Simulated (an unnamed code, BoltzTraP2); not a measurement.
# SnO: deformation potentials from strained cells

What does a small strain do to the gap and valleys of SnO? The cell was relaxed beforehand at this level; its volume lies 8.6 % under that of the starting entry.

Main program and level: unnamed code; DFT PBEsol, scalar-relativistic, plane waves, PAW.

Report form: the programs' logs are mostly left out.

**1. Starting point**

The structure is orthorhombic, space group Pmn2_1 (No. 31). The conventional cell has a = 3.316 Å, b = 5.705 Å, c = 3.894 Å, α = 90.00°, β = 90.00°, γ = 90.00°. Nearest to Sn lie 3 O at 2.13 to 2.14 Å. Nearest to O lie 3 Sn at 2.13 to 2.14 Å. Farther neighbours and most contacts between anions are not listed.

**2. Tighter thresholds**

The runs that follow take small differences, which need a base closer to rest than an ordinary relaxation gives.

Contents of input.yaml:

```yaml
crystal:
  lattice:
    - [3.3156087322, 0.0, 0.0]
    - [0.0, 5.7050007941, 0.0]
    - [0.0, 0.0, 3.8941644085]
  atoms:
    - { symbol: Sn, position: [0.0, 0.2337881045, 0.5261742709] }
    - { symbol: Sn, position: [0.5, 0.7662118955, 0.0261742709] }
    - { symbol: O, position: [0.0, 0.8853566271, 0.7238267291] }
    - { symbol: O, position: [0.5, 0.1146433729, 0.2238267291] }
kpoints:
  mp_grid: { grid: [8, 6, 8] }
hamiltonian:
  xc: pbesol
scf:
  occupations: { method: fixed }
output:
  forces: true
  stress: true
  eigenvalues: true
relax:
  adjacent_minimum: "off"
  f_tol: 0.001
  max_steps: 60
  cell: { stress_tol: 0.01 }
```

Started as:

```
dft run input.yaml --threads 2 --pin off --max-ram 5120MiB --backend cpu --events-out ev --progress --plain --runs-dir out
```

It took 67 s on 2 threads of Intel Xeon Platinum 8488C (Sapphire Rapids), shared host; peak memory 0.55 GiB; 2.2 min of CPU time.

The steps of the relaxation:

```
step  energy less that of the first step (eV)  largest force component (eV/Å)  pressure (GPa)  volume (Å³)
   1                                   0.0000                          0.0009            0.00        73.66
   2                                  -0.0001                          0.0016            0.01        73.64
   3                                  -0.0003                          0.0147            0.05        73.56
   4                                  -0.0004                          0.0574           -0.24        73.43
   5                                  -0.0003                          0.0013            0.00        73.56
   6                                  -0.0003                          0.0007            0.00        73.56
  7*                                   0.0000                          0.0006           -0.01        73.56
   8                                  -0.0001                          0.0001            0.00        73.51
  9*                                   0.0000                          0.0001            0.00        73.51
  10                                  -0.0001                          0.0000            0.00        73.49
 11*                                   0.0000                          0.0001            0.00        73.49
```

Relaxation steps marked * repeat the geometry before them on a plane-wave basis chosen anew for their cell, so energy and pressure can jump there. Relaxation step 4 was tried and not accepted.

The run keeps the 4 symmetry operations that it works with, so distortions that break them were not tested.

```
conventional cell, symmetrised  before  after  change
                         a (Å)   3.316  3.318  +0.1 %
                         b (Å)   5.705  5.716  +0.2 %
                         c (Å)   3.894  3.875  -0.5 %
              volume (Å³/atom)   18.42  18.37  -0.2 %
```

This step gave:

```yaml
free_energy: -13021.0439 eV
pressure: -0.001696 GPa
energy_per_atom: -3255.2610 eV
volume_per_atom: 18.37 Å³
vbm_k: 0, 0, 0
cbm_k: 0.375, -0.5, 0
gap_on_the_ground_state_mesh: 1.241 eV
direct_gap_on_the_ground_state_mesh: 1.864 eV
```

The cell shrank by 0.2 % in volume.

**3. Effective masses**

Central differences along 13 directions give the curvature at each extremum. Two step lengths are used, which the caption names.

Contents of input.yaml:

```yaml
crystal:
  lattice:
    - [3.3180515496, 0.0, 0.0]
    - [0.0, 5.7157465697, 0.0]
    - [0.0, 0.0, 3.8748874468]
  atoms:
    - { symbol: Sn, position: [0.0, 0.2336433438, 0.5271000597] }
    - { symbol: Sn, position: [0.5, 0.7663566562, 0.0271000597] }
    - { symbol: O, position: [0.0, 0.8850126293, 0.7229009403] }
    - { symbol: O, position: [0.5, 0.1149873707, 0.2229009403] }
kpoints:
  mp_grid: { grid: [8, 6, 8] }
hamiltonian:
  xc: pbesol
scf:
  occupations: { method: gaussian, width: 0.01 }
  n_extra_bands: 10
output:
  eigenvalues: true
  eigenstates:
    kpoints:
      - [0.388698816, -0.5, 0.0]
      - [0.39292349, -0.5, 0.0]
      - [0.388698816, -0.492722485, 0.0]
      - [0.388698816, -0.5, 0.00493366]
      - [0.391686112, -0.49485402, 0.0]
      - [0.391686112, -0.50514598, 0.0]
      - [0.391686112, -0.5, 0.003488624]
      - [0.391686112, -0.5, -0.003488624]
      [... 204 more points cut here ...]
checkpoint:
  read: start.run
  write: ck
  compress: false
  write_wavefunctions: false
  write_every: 100000
```

Elapsed: 18 s, on 2 threads; peak memory 0.55 GiB; 35 s of CPU time.

This step gave:

| Item | Value |
| --- | --- |
| gap | 1.225 eV |
| least direct gap at the extrema | 1.857 eV |

Principal masses from central differences at 0.008 and 0.03 1/Å; none where several bands meet, where no mass tensor could be fitted or where the gap at the point is too small for a parabola. Band extrema:

```
      band          point      k1    k2      k3  valleys in the zone  degeneracy  E - E_VBM (eV)  direct gap there (eV)  m1 (m_e)  m2 (m_e)  m3 (m_e)  DOS mass of one valley (m_e)  conductivity mass (m_e)  non-parabolicity (1/eV)
conduction  (0.39,-0.5,0)  0.3887  -0.5       0                    2           1           1.225                  1.857     0.165     0.455     0.669                         0.369                    0.308                        -
conduction  (0,-0.5,0.36)       0  -0.5  0.3607                    2           1           1.456                  2.556      0.29     0.577     0.851                         0.522                    0.472                        -
   valence              Γ       0     0       0                    1           1               0                  3.208         -         -         -                             -                        -                        -
   valence              R    -0.5  -0.5    -0.5                    1           2         -0.4842                  2.856         -         -         -                             -                        -                        -
```

The refined gap is 1.225 eV, 16 meV under the value on the ground-state mesh, which misses an extremum.

**4. Strained cell: uniform, +0.5 %**

Uniform scaling of the cell gives the volume potentials and the stiffness against it.

The cell differs from the one that the last finished run ended in (a 3.318 → 3.335 Å, b 5.716 → 5.744 Å, c 3.875 → 3.894 Å).

Contents of input.yaml:

```yaml
crystal:
  lattice:
    - [3.3346418073, 0.0, 0.0]
    - [0.0, 5.7443253026, 0.0]
    - [0.0, 0.0, 3.8942618841]
  atoms:
    - { symbol: Sn, position: [0.0, 0.2336433438, 0.5271000597] }
    - { symbol: Sn, position: [0.5, 0.7663566562, 0.0271000597] }
    - { symbol: O, position: [0.0, 0.8850126293, 0.7229009403] }
    - { symbol: O, position: [0.5, 0.1149873707, 0.2229009403] }
kpoints:
  mp_grid: { grid: [6, 4, 6] }
hamiltonian:
  xc: pbesol
scf:
  occupations: { method: gaussian, width: 0.01 }
  n_extra_bands: 7
output:
  forces: true
  stress: true
  eigenvalues: true
  eigenstates:
    kpoints: [[-0.388698816, 0.5, 0.0], [0.0, 0.5, -0.360723282], [0.0, 0.0, 0.0]]
  write_potential: true
  volumetric_format: npy
relax:
  adjacent_minimum: "off"
  f_tol: 0.002
  max_steps: 30
```

Elapsed: 15 s, on 2 threads; peak memory 0.44 GiB; 29 s of CPU time.

The steps of the relaxation:

```
step  energy less that of the first step (eV)  largest force component (eV/Å)
   1                                   0.0000                          0.2097
   2                                  -0.0022                          0.0690
   3                                  -0.0030                          0.0262
   4                                  -0.0033                          0.0075
   5                                  -0.0033                          0.0010
```

The run keeps the 4 symmetry operations that it works with, so distortions that break them were not tested.

The atoms that moved most (Å):

```
atom     dx      dy      dz  length
 Sn1  0.000  -0.010  -0.008   0.013
 Sn2  0.000   0.010  -0.008   0.013
  O3  0.000   0.008   0.008   0.011
  O4  0.000  -0.008   0.008   0.011
```

Final coordinates:

```
Sn O
1.0
     3.33464    0.00000    0.00000
     0.00000    5.74433    0.00000
     0.00000    0.00000    3.89426
Sn O
2 2
Direct
  0.00000 0.23183 0.52515
  0.50000 0.76817 0.02515
  0.00000 0.88643 0.72485
  0.50000 0.11357 0.22485
```

A gap read on the k-mesh alone can miss the band edges.

From the run's Fermi level; bands 1 to 20 are filled. Levels at the listed points:

```
     k1   k2       k3  band 18 (eV)  band 19 (eV)  band 20 (eV)  band 21 (eV)  band 22 (eV)  band 23 (eV)
-0.3887  0.5        0        -3.332        -2.165         -1.41        0.5144         2.521         4.693
      0  0.5  -0.3607        -3.808        -2.405        -1.873        0.7162         1.882          4.54
      0    0        0        -3.495        -2.967       -0.7501         2.418         2.488         5.468
```

The pressure is -0.35 GPa.

**5. Strained cell: uniform, -0.5 %**

The opposite sign, so that central differences cancel the even orders.

The cell differs from the one that the last finished run ended in (a 3.335 → 3.301 Å, b 5.744 → 5.687 Å, c 3.894 → 3.856 Å).

Edit input.yaml of step 4 so:

```diff
@@ -2,5 +2,5 @@
   lattice:
-    - [3.3346418073, 0.0, 0.0]
-    - [0.0, 5.7443253026, 0.0]
-    - [0.0, 0.0, 3.8942618841]
+    - [3.3014612918, 0.0, 0.0]
+    - [0.0, 5.6871678369, 0.0]
+    - [0.0, 0.0, 3.8555130096]
   atoms:
```

Elapsed: 18 s, on 2 threads; peak memory 0.49 GiB; 36 s of CPU time.

The steps of the relaxation:

```
step  energy less that of the first step (eV)  largest force component (eV/Å)
   1                                   0.0000                          0.2139
   2                                  -0.0024                          0.0607
   3                                  -0.0031                          0.0248
   4                                  -0.0034                          0.0090
   5                                  -0.0034                          0.0063
   6                                  -0.0034                          0.0001
```

Forces are held to the 4 operations that the run works with; a distortion that breaks them can't arise in this run.

The atoms that moved most (Å):

```
atom     dx      dy      dz  length
 Sn2  0.000  -0.010   0.008   0.013
 Sn1  0.000   0.010   0.008   0.013
  O4  0.000   0.009  -0.008   0.012
  O3  0.000  -0.009  -0.008   0.012
```

The relaxed structure:

```cif
data_structure
_symmetry_space_group_name_H-M 'P 1'
_symmetry_Int_Tables_number 1
_cell_length_a 3.3015
_cell_length_b 5.6872
_cell_length_c 3.8555
_cell_angle_alpha 90.000
_cell_angle_beta 90.000
_cell_angle_gamma 90.000
_cell_volume 72.39
loop_
_atom_site_label
_atom_site_type_symbol
_atom_site_fract_x
_atom_site_fract_y
_atom_site_fract_z
_atom_site_occupancy
Sn1 Sn 0.00000 0.23533 0.52930 1
Sn2 Sn 0.50000 0.76467 0.02930 1
O3 O 0.00000 0.88346 0.72070 1
O4 O 0.50000 0.11654 0.22070 1
```

From the run's Fermi level; bands 1 to 20 are filled. Levels at the listed points:

```
     k1   k2       k3  band 18 (eV)  band 19 (eV)  band 20 (eV)  band 21 (eV)  band 22 (eV)  band 23 (eV)
-0.3887  0.5        0        -3.318        -2.167        -1.315        0.4705         2.624         4.692
      0  0.5  -0.3607        -3.729        -2.417        -1.789         0.733         2.015         4.668
      0    0        0         -3.43        -2.991       -0.7167         2.533         2.641         5.619
```

The pressure is 0.37 GPa.

**6. Strained cell: along x, +0.5 %**

A stretch along x gives the potentials and stresses for that axis.

The cell differs from the one that the last finished run ended in (a 3.301 → 3.335 Å, b 5.687 → 5.716 Å, c 3.856 → 3.875 Å).

Edit input.yaml of step 5 so:

```diff
@@ -2,5 +2,5 @@
   lattice:
-    - [3.3014612918, 0.0, 0.0]
-    - [0.0, 5.6871678369, 0.0]
-    - [0.0, 0.0, 3.8555130096]
+    - [3.3346418073, 0.0, 0.0]
+    - [0.0, 5.7157465697, 0.0]
+    - [0.0, 0.0, 3.8748874468]
   atoms:
```

Wall time 15 s (2 threads); peak memory 0.46 GiB.

No atom moved by 0.005 Å in the relaxation.

From the run's Fermi level; bands 1 to 20 are filled. Levels at the listed points:

```
     k1   k2       k3  band 18 (eV)  band 19 (eV)  band 20 (eV)  band 21 (eV)  band 22 (eV)  band 23 (eV)
-0.3887  0.5        0        -3.331        -2.179        -1.394        0.5004          2.55          4.71
      0  0.5  -0.3607        -3.804        -2.406        -1.848        0.7022         1.924         4.553
      0    0        0        -3.493        -2.973       -0.7317         2.452         2.523         5.529
```

**7. Strained cell: along x, -0.5 %**

The same strain reversed: the difference of the two runs gives the linear term.

The cell differs from the one that the last finished run ended in (a 3.335 → 3.301 Å).

Edit input.yaml of step 6 so:

```diff
@@ -2,3 +2,3 @@
   lattice:
-    - [3.3346418073, 0.0, 0.0]
+    - [3.3014612918, 0.0, 0.0]
     - [0.0, 5.7157465697, 0.0]
```

Run time: 13 s. Hardware: 2 threads; peak memory 0.49 GiB.

Relaxation path:

```
step  energy less that of the first step (eV)  largest force component (eV/Å)
   1                                   0.0000                          0.0520
   2                                  -0.0002                          0.0208
   3                                  -0.0003                          0.0106
   4                                  -0.0004                          0.0014
```

Forces are held to the 4 operations that the run works with; a distortion that breaks them can't arise in this run.

Final coordinates:

```xyz
4
Lattice="3.3015 0.0000 0.0000 0.0000 5.7157 0.0000 0.0000 0.0000 3.8749" Properties=species:S:1:pos:R:3 pbc="T T T"
Sn    0.0000    1.3371    2.0468
Sn    1.6507    4.3786    0.1093
O     0.0000    5.0558    2.7968
O     1.6507    0.6599    0.8594
```

From the run's Fermi level; bands 1 to 20 are filled. Levels at the listed points:

```
     k1   k2       k3  band 18 (eV)  band 19 (eV)  band 20 (eV)  band 21 (eV)  band 22 (eV)  band 23 (eV)
-0.3887  0.5        0        -3.325         -2.16        -1.337        0.4784         2.586          4.67
      0  0.5  -0.3607         -3.74        -2.423        -1.821        0.7392         1.964         4.647
      0    0        0        -3.438         -2.99       -0.7416         2.492         2.596         5.586
```

**8. Strained cell: along y, +0.5 %**

A stretch along y gives the potentials and stresses for that axis.

The cell differs from the one that the last finished run ended in (a 3.301 → 3.318 Å, b 5.716 → 5.744 Å).

Edit input.yaml of step 7 so:

```diff
@@ -2,4 +2,4 @@
   lattice:
-    - [3.3014612918, 0.0, 0.0]
-    - [0.0, 5.7157465697, 0.0]
+    - [3.3180515496, 0.0, 0.0]
+    - [0.0, 5.7443253026, 0.0]
     - [0.0, 0.0, 3.8748874468]
```

Elapsed: 12 s, on 2 threads; peak memory 0.49 GiB.

From the run's Fermi level; bands 1 to 20 are filled. Levels at the listed points:

```
     k1   k2       k3  band 18 (eV)  band 19 (eV)  band 20 (eV)  band 21 (eV)  band 22 (eV)  band 23 (eV)
-0.3887  0.5        0         -3.33        -2.171        -1.382         0.497         2.546         4.662
      0  0.5  -0.3607        -3.775        -2.421        -1.841        0.7223          1.92         4.571
      0    0        0         -3.47        -2.984       -0.7538         2.439         2.567         5.529
```

**9. Strained cell: along y, -0.5 %**

The cell differs from the one that the last finished run ended in (b 5.744 → 5.687 Å).

Edit input.yaml of step 8 so:

```diff
@@ -3,3 +3,3 @@
     - [3.3180515496, 0.0, 0.0]
-    - [0.0, 5.7443253026, 0.0]
+    - [0.0, 5.6871678369, 0.0]
     - [0.0, 0.0, 3.8748874468]
```

It took 15 s on 2 threads; peak memory 0.48 GiB.

From the run's Fermi level; bands 1 to 20 are filled. Levels at the listed points:

```
     k1   k2       k3  band 18 (eV)  band 19 (eV)  band 20 (eV)  band 21 (eV)  band 22 (eV)  band 23 (eV)
-0.3887  0.5        0        -3.326        -2.169         -1.35        0.4823         2.591          4.72
      0  0.5  -0.3607         -3.77        -2.409        -1.828         0.719          1.97          4.63
      0    0        0        -3.462        -2.979       -0.7188         2.506         2.551         5.561
```

**10. Strained cell: along z, +0.5 %**

A stretch along z gives the potentials and stresses for that axis.

The cell differs from the one that the last finished run ended in (b 5.687 → 5.716 Å, c 3.875 → 3.894 Å).

Edit input.yaml of step 9 so:

```diff
@@ -3,4 +3,4 @@
     - [3.3180515496, 0.0, 0.0]
-    - [0.0, 5.6871678369, 0.0]
-    - [0.0, 0.0, 3.8748874468]
+    - [0.0, 5.7157465697, 0.0]
+    - [0.0, 0.0, 3.8942618841]
   atoms:
```

Elapsed: 15 s, on 2 threads; peak memory 0.49 GiB; 29 s of CPU time.

From the run's Fermi level; bands 1 to 20 are filled. Levels at the listed points:

```
     k1   k2       k3  band 18 (eV)  band 19 (eV)  band 20 (eV)  band 21 (eV)  band 22 (eV)  band 23 (eV)
-0.3887  0.5        0        -3.334        -2.162        -1.372        0.4904         2.554         4.696
      0  0.5  -0.3607         -3.78        -2.414        -1.859        0.7261          1.92          4.61
      0    0        0        -3.471        -2.979       -0.7435         2.465         2.509         5.521
```

**11. Strained cell: along z, -0.5 %**

The cell differs from the one that the last finished run ended in (c 3.894 → 3.856 Å).

Edit input.yaml of step 10 so:

```diff
@@ -4,3 +4,3 @@
     - [0.0, 5.7157465697, 0.0]
-    - [0.0, 0.0, 3.8942618841]
+    - [0.0, 0.0, 3.8555130096]
   atoms:
```

Elapsed: 12 s, on 2 threads; peak memory 0.48 GiB.

[end of part 1 of 2]

[Launcher and loader lines and one remark on files are left out of these logs.]

[Logs are printed without paths, hosts, clocks, repeated set-up lines and the standing remarks that a program may print on its own settings, such as how far it seeks lower states.]

[Hosts, paths, dates, database ids (printed as entryN), source tags and the programs' standing remarks are cut or masked in the printed files.]
